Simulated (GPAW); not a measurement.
# Optical response of TlCl

Aim: the dielectric function of TlCl, and the optical constants that follow from it. The cell comes from an older database entry, whose edges can differ from later determinations, mostly by under a per cent.

Main program and level: GPAW 26.7.0; DFT, LDA, plane-wave PAW (GPAW data sets), scalar-relativistic, RPA, optical limit.

This is a report of a sequence of runs, with most program output left out.

The database entry behind the starting cell differs from later determinations by our own check (0.1 to 0.3 % short, probably kX units), so it need not match the best structure at ambient conditions.

## (1) The structure

Symmetry: Pm-3m, No. 221, cubic system. The conventional cell has a = 3.834 Å, b = 3.834 Å, c = 3.834 Å, α = 90.00°, β = 90.00°, γ = 90.00°. Tl has 8 Cl at 3.32 Å nearest. Nearest to Cl lie 8 Tl at 3.32 Å. Farther neighbours and most contacts between anions are not listed.

As a file:

```cif
data_structure
_symmetry_space_group_name_H-M 'P 1'
_symmetry_Int_Tables_number 1
_cell_length_a 3.8340
_cell_length_b 3.8340
_cell_length_c 3.8340
_cell_angle_alpha 90.000
_cell_angle_beta 90.000
_cell_angle_gamma 90.000
_cell_volume 56.36
loop_
_atom_site_label
_atom_site_type_symbol
_atom_site_fract_x
_atom_site_fract_y
_atom_site_fract_z
_atom_site_occupancy
Tl1 Tl 0.00000 0.00000 0.00000 1
Cl2 Cl 0.50000 0.50000 0.50000 1
```

## (2) Ground state

The self-consistent density comes first; it also tells whether there is a gap, which decides the occupations and the need for a Drude term.

This step: DFT, LDA, plane-wave PAW (GPAW data sets), scalar-relativistic, ground state (GPAW 26.7.0).

gs.py reads:

```python
from ase import Atoms
from ase.dft.bandgap import bandgap
from gpaw import GPAW, PW, FermiDirac

atoms = Atoms(['Tl', 'Cl'],
              cell=[[3.834000000000, 0.000000000000, 0.000000000000],
                    [0.000000000000, 3.834000000000, 0.000000000000],
                    [0.000000000000, 0.000000000000, 3.834000000000]],
              scaled_positions=[[0.000000000000, 0.000000000000, 0.000000000000],
                                [0.500000000000, 0.500000000000, 0.500000000000]],
              pbc=[True, True, True])
atoms.calc = GPAW(mode=PW(400), xc='LDA', kpts={'size': (6, 6, 6), 'gamma': True},
                  occupations=FermiDirac(0.05), maxiter=150, txt='gs.txt')
print('energy (eV)', atoms.get_potential_energy())
print('Fermi level (eV)', atoms.calc.get_fermi_level())
print('valence electrons', atoms.calc.get_number_of_electrons())
print('gap (eV)', bandgap(atoms.calc, output=None)[0])
print('direct gap (eV)', bandgap(atoms.calc, direct=True, output=None)[0])
atoms.calc.write('gs.gpw')
```

Started as:

```bash
$ OMP_NUM_THREADS=1 python gs.py
```

The job ended after 4.9 s (1 thread of Arm Neoverse V1, shared host; peak memory 0.13 GiB).

This step gave:

| Quantity | Value |
| --- | --- |
| energy | -7.051 eV |
| Fermi energy | 3.876 eV |
| gap on the k-mesh | 1.822 eV |
| direct gap on the mesh | 1.822 eV |
| electrons | 20 |

There is a gap, 1.82 eV on this mesh (points off the mesh can give less), so no carriers' term is needed.

## (3) Bands for the response

At the fixed density, many empty bands are solved on the mesh of the response, since the spectrum sums over them.

This step: DFT, LDA, plane-wave PAW (GPAW data sets), scalar-relativistic, bands at fixed density (GPAW 26.7.0).

nscf.py reads:

```python
from ase.dft.bandgap import bandgap
from gpaw import GPAW, FermiDirac

calc = GPAW('gs.gpw').fixed_density(kpts={'size': (10, 10, 10), 'gamma': True}, nbands=45, convergence={'bands': 39},
                                    occupations=FermiDirac(0.001), txt='nscf.txt')
print('gap (eV)', bandgap(calc, output=None)[0])
print('direct gap (eV)', bandgap(calc, direct=True, output=None)[0])
print('top band over the Fermi level (eV)', min(calc.get_eigenvalues(kpt=k)[38] for k in range(len(calc.get_ibz_k_points()))) - calc.get_fermi_level())
calc.write('full.gpw', mode='all')
```

Started as:

```bash
$ OMP_NUM_THREADS=1 python nscf.py
```

Wall time 65 s (1 thread); peak memory 0.19 GiB.

## (4) Dielectric function, RPA

Local fields let the induced charge screen the field inside the cell, which as a rule lowers ε, most along directions where the density is uneven.

This step: DFT, LDA, plane-wave PAW (GPAW data sets), scalar-relativistic, RPA, optical limit (GPAW 26.7.0).

df.py reads:

```python
from gpaw.response.df import DielectricFunction

df = DielectricFunction('full.gpw', frequencies={'type': 'nonlinear', 'domega0': 0.03, 'omega2': 8},
                        ecut=50,
                        eta=0.1,
                        nbands=39,
                        txt='df.txt')
for direction in ['x']:
    df.get_dielectric_function(xc='RPA', direction=direction, filename=f'df_{direction}.csv')
```

Started as:

```bash
$ OMP_NUM_THREADS=1 python df.py
```

Elapsed: 8.3 s, on 1 thread; peak memory 0.24 GiB.

Read-outs, printed or worked out from the files:

| Property | Result |
| --- | --- |
| electronic dielectric constant ε∞, mean over x, y and z (by symmetry where fewer were run) | 5.367 |
| main peak of Im epsilon, first axis | 4.910 eV |
| centre of weight of the strongest loss peak in the window | 17.84 eV |

Some rows of df_x.csv (energy; Re and Im without local fields; Re and Im with them):

```text
0.000000, 6.163215, -0.000000, 5.366881, -0.000000
0.555532, 6.238303, 0.027945, 5.432043, 0.024284
1.143969, 6.518444, 0.073415, 5.676637, 0.064488
1.768324, 7.252614, 0.602410, 6.327459, 0.558730
2.431988, 7.445675, 1.006300, 6.441374, 0.915935
3.138794, 7.801059, 2.619941, 6.681774, 2.429550
3.893091, 8.955493, 4.815391, 7.512946, 4.285213
4.699832, 10.317348, 9.064633, 8.202879, 6.878234
5.564682, -1.295738, 6.005846, -1.346451, 5.248162
6.494155, -1.234613, 4.338519, -1.041105, 3.664674
7.495775, -0.437736, 4.045363, -0.142566, 3.144570
8.578281, -1.137220, 1.628794, -0.720861, 1.551870
9.751884, 0.416717, 2.613394, 0.623915, 1.784246
11.028587, -0.247580, 1.248702, -0.077604, 1.064055
12.422601, 0.782059, 1.575970, 0.654563, 1.102966
13.950874, 0.203593, 1.478024, 0.413523, 1.111846
15.633783, 0.008231, 1.036030, 0.372180, 0.945052
17.496047, -0.119911, 0.561682, 0.101601, 0.501192
19.567954, 0.096424, 0.388392, 0.553744, 0.498213
21.887015, 0.443586, 0.236752, 0.592890, 0.435748
24.500258, 0.571004, 0.302082, 0.680407, 0.638487
```

The Im ε, E ∥ x has structure finer than the step of the table below, so its rows give means over 1 eV, whole bins alone (the curve runs from 0 to 25.0 eV). Peaks (eV: height): 4.9: 12.1.

Values under the direct gap are tails of Lorentzian lines. Table of Im ε, E ∥ x by photon energy; means over each step:

| photon energy (eV) | Im ε, E ∥ x |
| --- | --- |
| 1 | 0.0586 |
| 2 | 0.585 |
| 3 | 1.91 |
| 4 | 4.98 |
| 5 | 9.03 |
| 6 | 5.06 |
| 7 | 3.08 |
| 8 | 2.58 |
| 9 | 1.35 |
| 10 | 1.77 |
| 11 | 1.40 |
| 12 | 0.995 |
| 13 | 1.24 |
| 14 | 1.21 |
| 15 | 1.08 |
| 16 | 1.03 |
| 17 | 0.959 |
| 18 | 0.455 |
| 19 | 0.485 |
| 20 | 0.433 |
| 21 | 0.485 |
| 22 | 0.374 |
| 23 | 0.364 |
| 24 | 0.491 |

Re ε, E ∥ x against photon energy:

| photon energy (eV) | Re ε, E ∥ x |
| --- | --- |
| 0.0 | 5.37 |
| 0.5 | 5.42 |
| 1.0 | 5.59 |
| 1.5 | 5.99 |
| 2.0 | 6.25 |
| 2.5 | 6.74 |
| 3.0 | 6.72 |
| 3.5 | 8.51 |
| 4.0 | 8.04 |
| 4.5 | 6.56 |
| 5.0 | 2.53 |
| 5.5 | -2.03 |
| 6.0 | -0.698 |
| 6.5 | -1.04 |
| 7.0 | -0.378 |
| 7.5 | -0.146 |
| 8.0 | -0.184 |
| 8.5 | -0.758 |
| 9.0 | 0.102 |
| 9.5 | 0.697 |
| 10.0 | 0.760 |
| 10.5 | 0.318 |
| 11.0 | -0.147 |
| 11.5 | 0.247 |
| 12.0 | 0.436 |
| 12.5 | 0.681 |
| 13.0 | 0.651 |
| 13.5 | 0.480 |
| 14.0 | 0.461 |
| 14.5 | 0.475 |
| 15.0 | 0.422 |
| 15.5 | 0.373 |
| 16.0 | 0.636 |
| 16.5 | 0.440 |
| 17.0 | -0.0398 |
| 17.5 | 0.104 |
| 18.0 | 0.305 |
| 18.5 | 0.488 |
| 19.0 | 0.434 |
| 19.5 | 0.557 |
| 20.0 | 0.525 |
| 20.5 | 0.676 |
| 21.0 | 0.591 |
| 21.5 | 0.565 |
| 22.0 | 0.549 |
| 22.5 | 0.696 |
| 23.0 | 0.711 |
| 23.5 | 0.787 |
| 24.0 | 0.803 |
| 24.5 | 0.681 |

The loss function −Im 1/ε at q → 0, E ∥ x has structure finer than the step of the table below, so its rows give means over 1 eV, whole bins alone (the curve runs from 0 to 25.0 eV). Peaks (eV: height): 9.0: 0.810, 11.6: 0.970, 15.6: 0.916, 17.5: 1.92.

Values under the direct gap are tails of Lorentzian lines. Table of loss function −Im 1/ε at q → 0, E ∥ x by energy loss; means over each step:

| energy loss (eV) | loss function −Im 1/ε at q → 0, E ∥ x |
| --- | --- |
| 1 | 0.00180 |
| 2 | 0.0137 |
| 3 | 0.0346 |
| 4 | 0.0600 |
| 5 | 0.0882 |
| 6 | 0.195 |
| 7 | 0.321 |
| 8 | 0.378 |
| 9 | 0.693 |
| 10 | 0.503 |
| 11 | 0.746 |
| 12 | 0.773 |
| 13 | 0.590 |
| 14 | 0.713 |
| 15 | 0.798 |
| 16 | 0.790 |
| 17 | 1.12 |
| 18 | 1.44 |
| 19 | 1.03 |
| 20 | 0.860 |
| 21 | 0.827 |
| 22 | 0.743 |
| 23 | 0.543 |
| 24 | 0.566 |

The Im ε, E ∥ x has structure finer than the step of the table below, so its rows give means over 1 eV, whole bins alone (the curve runs from 0 to 25.0 eV). Peaks (eV: height): without local fields 4.9: 15.7; with local fields 4.9: 12.1.

Values under the direct gap are tails of Lorentzian lines. Im ε, E ∥ x against photon energy; means over each step:

| photon energy (eV) | without local fields | with local fields |
| --- | --- | --- |
| 1 | 0.0666 | 0.0586 |
| 2 | 0.642 | 0.585 |
| 3 | 2.09 | 1.91 |
| 4 | 5.77 | 4.98 |
| 5 | 11.1 | 9.03 |
| 6 | 6.04 | 5.06 |
| 7 | 3.89 | 3.08 |
| 8 | 3.29 | 2.58 |
| 9 | 1.62 | 1.35 |
| 10 | 2.62 | 1.77 |
| 11 | 1.63 | 1.40 |
| 12 | 1.28 | 0.995 |
| 13 | 1.79 | 1.24 |
| 14 | 1.62 | 1.21 |
| 15 | 1.28 | 1.08 |
| 16 | 1.22 | 1.03 |
| 17 | 0.881 | 0.959 |
| 18 | 0.551 | 0.455 |
| 19 | 0.522 | 0.485 |
| 20 | 0.316 | 0.433 |
| 21 | 0.261 | 0.485 |
| 22 | 0.235 | 0.374 |
| 23 | 0.301 | 0.364 |
| 24 | 0.329 | 0.491 |

The refractive index n and extinction k by photon energy:

| photon energy (eV) | n | k |
| --- | --- | --- |
| 0.0 | 2.32 | 0 |
| 0.5 | 2.33 | 0.00464 |
| 1.0 | 2.37 | 0.0109 |
| 1.5 | 2.45 | 0.0275 |
| 2.0 | 2.50 | 0.0735 |
| 2.5 | 2.60 | 0.145 |
| 3.0 | 2.62 | 0.402 |
| 3.5 | 2.95 | 0.460 |
| 4.0 | 2.94 | 0.775 |
| 4.5 | 2.81 | 1.15 |
| 5.0 | 2.66 | 2.13 |
| 5.5 | 1.53 | 2.09 |
| 6.0 | 1.58 | 1.79 |
| 6.5 | 1.17 | 1.55 |
| 7.0 | 1.22 | 1.36 |
| 7.5 | 1.22 | 1.28 |
| 8.0 | 1.13 | 1.21 |
| 8.5 | 0.797 | 1.18 |
| 9.0 | 0.821 | 0.756 |
| 9.5 | 1.06 | 0.659 |
| 10.0 | 1.14 | 0.735 |
| 10.5 | 1.10 | 0.941 |
| 11.0 | 0.704 | 0.800 |
| 11.5 | 0.795 | 0.620 |
| 12.0 | 0.838 | 0.514 |
| 12.5 | 0.987 | 0.542 |
| 13.0 | 1.02 | 0.623 |
| 13.5 | 1.02 | 0.743 |
| 14.0 | 0.904 | 0.596 |
| 14.5 | 0.952 | 0.656 |
| 15.0 | 0.861 | 0.565 |
| 15.5 | 0.868 | 0.618 |
| 16.0 | 0.954 | 0.524 |
| 16.5 | 0.918 | 0.635 |
| 17.0 | 0.712 | 0.740 |
| 17.5 | 0.555 | 0.451 |
| 18.0 | 0.646 | 0.333 |
| 18.5 | 0.772 | 0.327 |
| 19.0 | 0.739 | 0.334 |
| 19.5 | 0.804 | 0.300 |
| 20.0 | 0.766 | 0.251 |
| 20.5 | 0.864 | 0.266 |
| 21.0 | 0.826 | 0.304 |
| 21.5 | 0.796 | 0.261 |
| 22.0 | 0.785 | 0.259 |
| 22.5 | 0.857 | 0.196 |
| 23.0 | 0.866 | 0.200 |
| 23.5 | 0.918 | 0.236 |
| 24.0 | 0.931 | 0.252 |
| 24.5 | 0.898 | 0.355 |

From ε follow the optical constants at some laser and lamp lines:

| wavelength (nm) | n | k | R (%) | 1/α |
| --- | --- | --- | --- | --- |
| 1550 | 2.35 | 0.008 | 16.2 | 15 µm |
| 1064 | 2.39 | 0.014 | 16.8 | 6.0 µm |
| 800 | 2.46 | 0.032 | 17.8 | 2.0 µm |
| 532 | 2.60 | 0.247 | 20.1 | 171 nm |
| 405 | 2.67 | 0.421 | 21.7 | 77 nm |
| 248 | 2.66 | 2.132 | 40.7 | 9.3 nm |
| 193 | 1.23 | 1.574 | 33.9 | 9.8 nm |

Below the direct gap, k and the depth come from the tails of the Lorentzian lines, not from transitions.

## (5) Results

| Property | Result |
| --- | --- |
| electronic dielectric constant ε∞, mean over x, y and z (by symmetry where fewer were run) (RPA) | 5.37 |
| main peak of Im epsilon, first axis | 4.91 eV |
| centre of weight of the strongest loss peak in the window, first axis | 17.8 eV |

At this level (LDA, RPA) TlCl has ε∞ = 5.37 and n = 2.35 at 1550 nm, and Im ε peaks at 4.9 eV. On the mesh the gap is 1.82 eV and the least direct gap 1.82 eV. Local fields change the static value along x from 6.16 to 5.37 (-13 %). Distinct maxima of Im ε, read by a parabola through the highest points, lie at 2.88 eV (2.7), 4.91 eV (12), 5.90 eV (5.9) and 7.44 eV (3.2). Excitons and phonon-assisted transitions are missing; LDA gaps are as a rule too small, which pulls the onset down and ε∞ up, while the missing spin-orbit coupling works the other way with such heavy atoms. Spin-orbit coupling is left out although heavy atoms are present. The sum runs over mesh points, so small or evenly spaced maxima can still be ripples of the mesh.

[Machine, clock and banner lines and Python warnings are left out of the logs.]

[Logs are printed without paths, hosts, clocks, repeated set-up lines and the standing remarks that a program may print on its own settings, such as how far it seeks lower states.]

[Hosts, paths, dates, database ids (printed as entryN), source tags and the programs' standing remarks are cut or masked in the printed files.]
